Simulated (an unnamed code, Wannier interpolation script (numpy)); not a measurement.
# SiOs: cost and accuracy of the Hall conductivities, part 2 of 2

Cheaper and tighter settings are run for SiOs. Which results move, and what do they cost?

unnamed code; LDA, plane waves, spinors with spin–orbit coupling; Wannier interpolation.

So far. Step 8 (The state with spin–orbit coupling, the unnamed code): Against the run before, the free energy moves by -4.0 meV an atom.

### 9. The Wannier set

Level of this step: LDA plane-wave DFT on spinors with spin-orbit coupling, PAW potentials; Wannier functions (unnamed code).

The Wannier step is made anew for this run.

Trial orbitals: Si 3s, Si 3p, Os 6s, Os 6p and Os 5d (26 spinor functions). The windows are counted from the Fermi energy of the run before: outer to 45.8 eV above it, frozen to 4.0 eV.

input.yaml reads:

```yaml
crystal:
  lattice:
    - [2.937789, 0.0, 0.0]
    - [0.0, 2.937789, 0.0]
    - [0.0, 0.0, 2.937789]
  atoms:
    - { symbol: Si, position: [0.5, 0.5, 0.5] }
    - { symbol: Os, position: [0.0, 0.0, 0.0] }
kpoints:
  mp_grid: { grid: [9, 9, 9] }
scf:
  occupations: { method: fermi_dirac, width: 0.05 }
  n_extra_bands: 16
  max_iter: 120
hamiltonian:
  xc: lda
magnetization:
  noncollinear: true
  spin_orbit: true
checkpoint:
  read: ck
output:
  wannier:
    kmesh: [6, 6, 6]
    projections:
      - { species: Si, l: s, shell: 3 }
      - { species: Si, l: p, shell: 3 }
      - { species: Os, l: s, shell: 6 }
      - { species: Os, l: p, shell: 6 }
      - { species: Os, l: d, shell: 5 }
    seedname: w
    disentanglement:
      window: [6.26, 66.27]
      frozen_window: [6.26, 24.51]
      conv_tol: 1.0e-07
      mix: 1.0
    minimise: true
    conv_tol: 1.0e-05
    max_iter: 1500
    write_tb: true
```

Run with:

```console
$ dft run input.yaml --threads 4 --pin off --max-ram 9216MiB --backend cpu --events-out ev --progress --plain --runs-dir out
```

Numbers of over 12 decimals in the logs are rounded to 6 here.

The log of the run:

```text
[...]
Crystal: 2 atoms, lattice volume = 25.355 Å³
Basis set: ecut = 420 eV, 485 PW (Γ)
Bands: 36, of which v1, the nominal top of the filled ones, is band 20 counted from 1 (19 counted from 0)
Symmetry: 48 space group operations + 48 with time reversal
[...]
k-points: 35 of 729
Projection manifold: j_resolved (fully-relativistic pseudo-atomic orbitals)
[...]
k-point 1: bands = [... 16 lower, 19.3824, 19.3824, 20.1412, 20.1412, 21.8407, 21.8407, 23.2259, 23.2259, ... 12 higher]
  k-point 2: bands = [... 16 lower, 18.4219, 18.4219, 20.1769, 20.1769, 20.9663, 20.9663, 24.7152, 24.7152, ... 12 higher]
  k-point 34: bands = [... 16 lower, 20.3250, 20.3250, 21.2504, 21.2504, 21.7755, 21.7755, 23.4553, 23.4553, ... 12 higher]
[...]
[key lines of the parts left out:]
SCF converged after 3 iterations
Magnetization: |M| = 0.0000 μB,  M = (+0.0000, +0.0000, +0.0000) μB
Free energy (F): -11756.007751 eV
Fermi energy:    20.511377 eV
```

Wall time 14 s (4 threads of Intel Xeon Platinum 8488C (Sapphire Rapids), shared host); peak memory 0.92 GiB.

This step gave:

| Item | Value |
| --- | --- |
| gauge-invariant spread | 21.77 Å² |
| total spread | 27.90 Å² |
| line searches of the spread | 105 |
| subspace iterations | 87 |
| mean miss of frozen states between mesh points | 0.01255 eV |

### 10. Interpolation on dense meshes

The script again builds its own model from the overlaps and sums it.

berry.in reads:

```
seed = w
model = projections
fermi_energy = 20.51137
temperature = 100
threads = 4
electrons = 12
meshes = 36 36 36  72 72 72  108 108 108
reduce_mesh = true
outer_window = 6.26 65.55
frozen_window = 6.26 24.51
subspace_iterations = 15
spread_steps = 150
start = atomic
l_leaves_out = 4  # p shells of the metals
broadening = 0.1
bands_file = bands.tsv
path = 0 0 0  0 0.5 0  0.5 0.5 0  0 0 0  0.5 0.5 0.5  0 0.5 0
check_window = 1.5
```

Run with:

```console
$ python berry.py berry.in
```

The log of the run:

```text
Wannier interpolation of Berry-phase quantities

 bands 78, functions 26, k-points 216 (6 6 6), neighbours 6
 states in the outer window: 60 to 68; frozen: 14 to 18
 subspace: Omega_I = 21.3541 A^2 after 15 iterations; least singular value of the projections 1.06e-01; spread descent 49 steps; share on the trial orbitals 0.9852
 total spread 35.6139 A^2
   n      centre (A)                     spread (A^2)
   1    1.4689    1.4689    1.4689     1.0949
   2    1.4689    1.4689    1.4689     1.0949
   3    1.4689    1.4689    1.4689     1.1971
   4    1.4689    1.4689    1.4689     1.1971
   5    1.4689    1.4689    1.4689     1.1970
   6    1.4689    1.4689    1.4689     1.1970
[...]
sums are averaged over 96 operations of the point group (48 with time reversal)
 Fermi level of the model for 12 electrons at 100 K: 20.5621 eV (+51 meV from the typed one)

 bands on the path within 1.5 eV of the Fermi level: miss against the run's own, r.m.s. 6.4 meV, largest 43 meV (468 levels)
 model ready after 13 s

 anomalous Hall conductivity at the Fermi level (S/cm)
   mesh            T = 0: yz          zx          xy    |  T: yz          zx          xy       seconds   points summed
   36   36   36          0.0         0.0         0.0  |         0.0         0.0         0.0      13.6     46656
   72   72   72          0.0         0.0         0.0  |         0.0         0.0         0.0       5.4     18144
  108  108  108          0.0         0.0         0.0  |         0.0         0.0         0.0      13.9     47520
 mesh 36 36 36: spin Hall z:xy x:yz y:zx    -308.3    -308.3    -308.3; orbital    2078.9    2078.9    2078.9; Nernst   0.000   0.000   0.000
 mesh 72 72 72: spin Hall z:xy x:yz y:zx    -302.2    -302.2    -302.2; orbital    2081.7    2081.7    2081.7; Nernst   0.000   0.000   0.000
 mesh 108 108 108: spin Hall z:xy x:yz y:zx    -303.5    -303.5    -303.5; orbital    2081.9    2081.9    2081.9; Nernst   0.000   0.000   0.000
 largest part removed by the averaging on the shifted mesh 36 36 36 (noise of model and mesh): ahc 0, shc 11, ohc 11

 at the Fermi level, T = 100 K: states below 12.000, density of states 0.243 /eV a cell
[...]
plasma energies xx yy zz (eV):    4.712    4.712    4.712
[...]
spin Hall conductivity ((hbar/e) S/cm); rows current, columns field
   x         0.0        0.0        0.0
             0.0        0.0     -303.5
             0.0      303.5        0.0
   y         0.0        0.0      303.5
             0.0        0.0        0.0
          -303.5        0.0        0.0
   z         0.0     -303.5        0.0
           303.5        0.0        0.0
             0.0        0.0        0.0
 orbital (atom-centred) Hall conductivity ((hbar/e) S/cm); rows current, columns field
   x         0.0        0.0        0.0
             0.0        0.0     2081.9
             0.0    -2081.9        0.0
   y         0.0        0.0    -2081.9
             0.0        0.0        0.0
          2081.9        0.0        0.0
   z         0.0     2081.9        0.0
         -2081.9        0.0        0.0
             0.0        0.0        0.0
[...]
done after 46 s
```

The job ended after 47 s (4 threads; peak memory 0.64 GiB; 2.6 min of CPU time).

Counting electrons on the dense mesh moves the Fermi energy by +51 meV from the typed one; the mesh and smearing of the self-consistent run and the miss of the model all enter. All sums of the script use the moved value.

The model follows the run's bands within 1.5 eV of the Fermi energy to 6.4 meV r.m.s. and 43 meV at worst, inside the 50 and 400 meV that were set as limits.

On the meshes from coarse to fine the spin Hall component z:xy at 100 K reads -308, -302 and -304 (hbar/e) S/cm. The last step changes it by under 1 %, so at the Fermi energy the sum has settled for this model.

### 11. The runs together

```tsv
run	spin Hall conductivity ((hbar/e) S/cm)	miss along the path near the Fermi energy, r.m.s. (eV)	core-minutes
420 eV, SCF 7×7×7, Wannier 5×5×5	-302	0.0489	2.9
420 eV, SCF 9×9×9, Wannier 6×6×6	-304	0.00639	4.2
```

The runs together, line z:xy. Spin Hall conductivity, z:xy against shift of the Fermi energy, zero at the neutral filling; values in (hbar/e) S/cm:

```tsv
shift of the Fermi energy (eV)	420 eV, SCF 7×7×7, Wannier 5×5×5	420 eV, SCF 9×9×9, Wannier 6×6×6
-1.50	250	250
-1.40	265	291
-1.35	235	284
-1.25	122	192
-1.20	94.7	140
-1.10	50.3	73.8
-1.00	67.2	58.7
-0.95	73.7	57.9
-0.85	90	76.4
-0.75	47.5	55.7
-0.70	21.2	27.5
-0.60	-14.6	0.7
-0.55	-32.8	-16.8
-0.45	-97.8	-86.4
-0.35	-179	-163
-0.30	-241	-225
-0.20	-356	-343
-0.10	-342	-341
-0.05	-328	-329
0.00	-302	-304
0.05	-230	-236
0.10	-133	-137
0.20	-71.7	-78.2
0.30	-63	-71.1
0.35	-62.7	-72.9
0.45	-66.6	-77.4
0.55	-73.3	-84.4
0.60	-75.1	-88.2
0.70	-82.1	-95.3
0.75	-84.4	-98
0.85	-89.3	-103
0.95	-90.7	-105
1.00	-90.8	-105
1.10	-83.8	-104
1.20	-68.8	-99.2
1.25	-60.2	-95.1
1.35	-17.3	-75.6
1.40	6.8	-66.7
1.50	77.1	84.5
```

### 12. Outcome

* spin Hall conductivity z:xy, 420 eV, SCF 7×7×7, Wannier 5×5×5: -302 (hbar/e) S/cm
* spin Hall conductivity z:xy, 420 eV, SCF 9×9×9, Wannier 6×6×6: -304 (hbar/e) S/cm

In words: Runs whose values don't stand are left out. From the first to the last of the runs compared the spin Hall conductivity goes from -302 to -304 (hbar/e) S/cm, at 1.5 times the cost; the last two runs agree within 1 %. The key l_leaves_out is set in some of the runs alone, so the orbital Hall values in their logs rest on different operators. Some of the Wannier steps also ran the program's own minimisation, which adds to their cost and isn't used in the sums. Only the intrinsic part is computed; wherever there are carriers, scattering adds side-jump and skew parts of either sign. The cell comes from a database of computed structures and need not be a phase that has been made.

[Logs and program files are shortened in this print: banners, set-up blocks, solver, clock and traceback lines can be left out without a mark of their own.]

[Logs are printed without paths, hosts, clocks, repeated set-up lines and the standing remarks that a program may print on its own settings, such as how far it seeks lower states.]

[Hosts, paths, dates, database ids (printed as entryN), source tags and the programs' standing remarks are cut or masked in the printed files.]

[Where a cell is said to come from a database of computed structures, the database is the Materials Project.]

[Lattice constants of own cells that a recipe calls measured were typed without a cited source.]
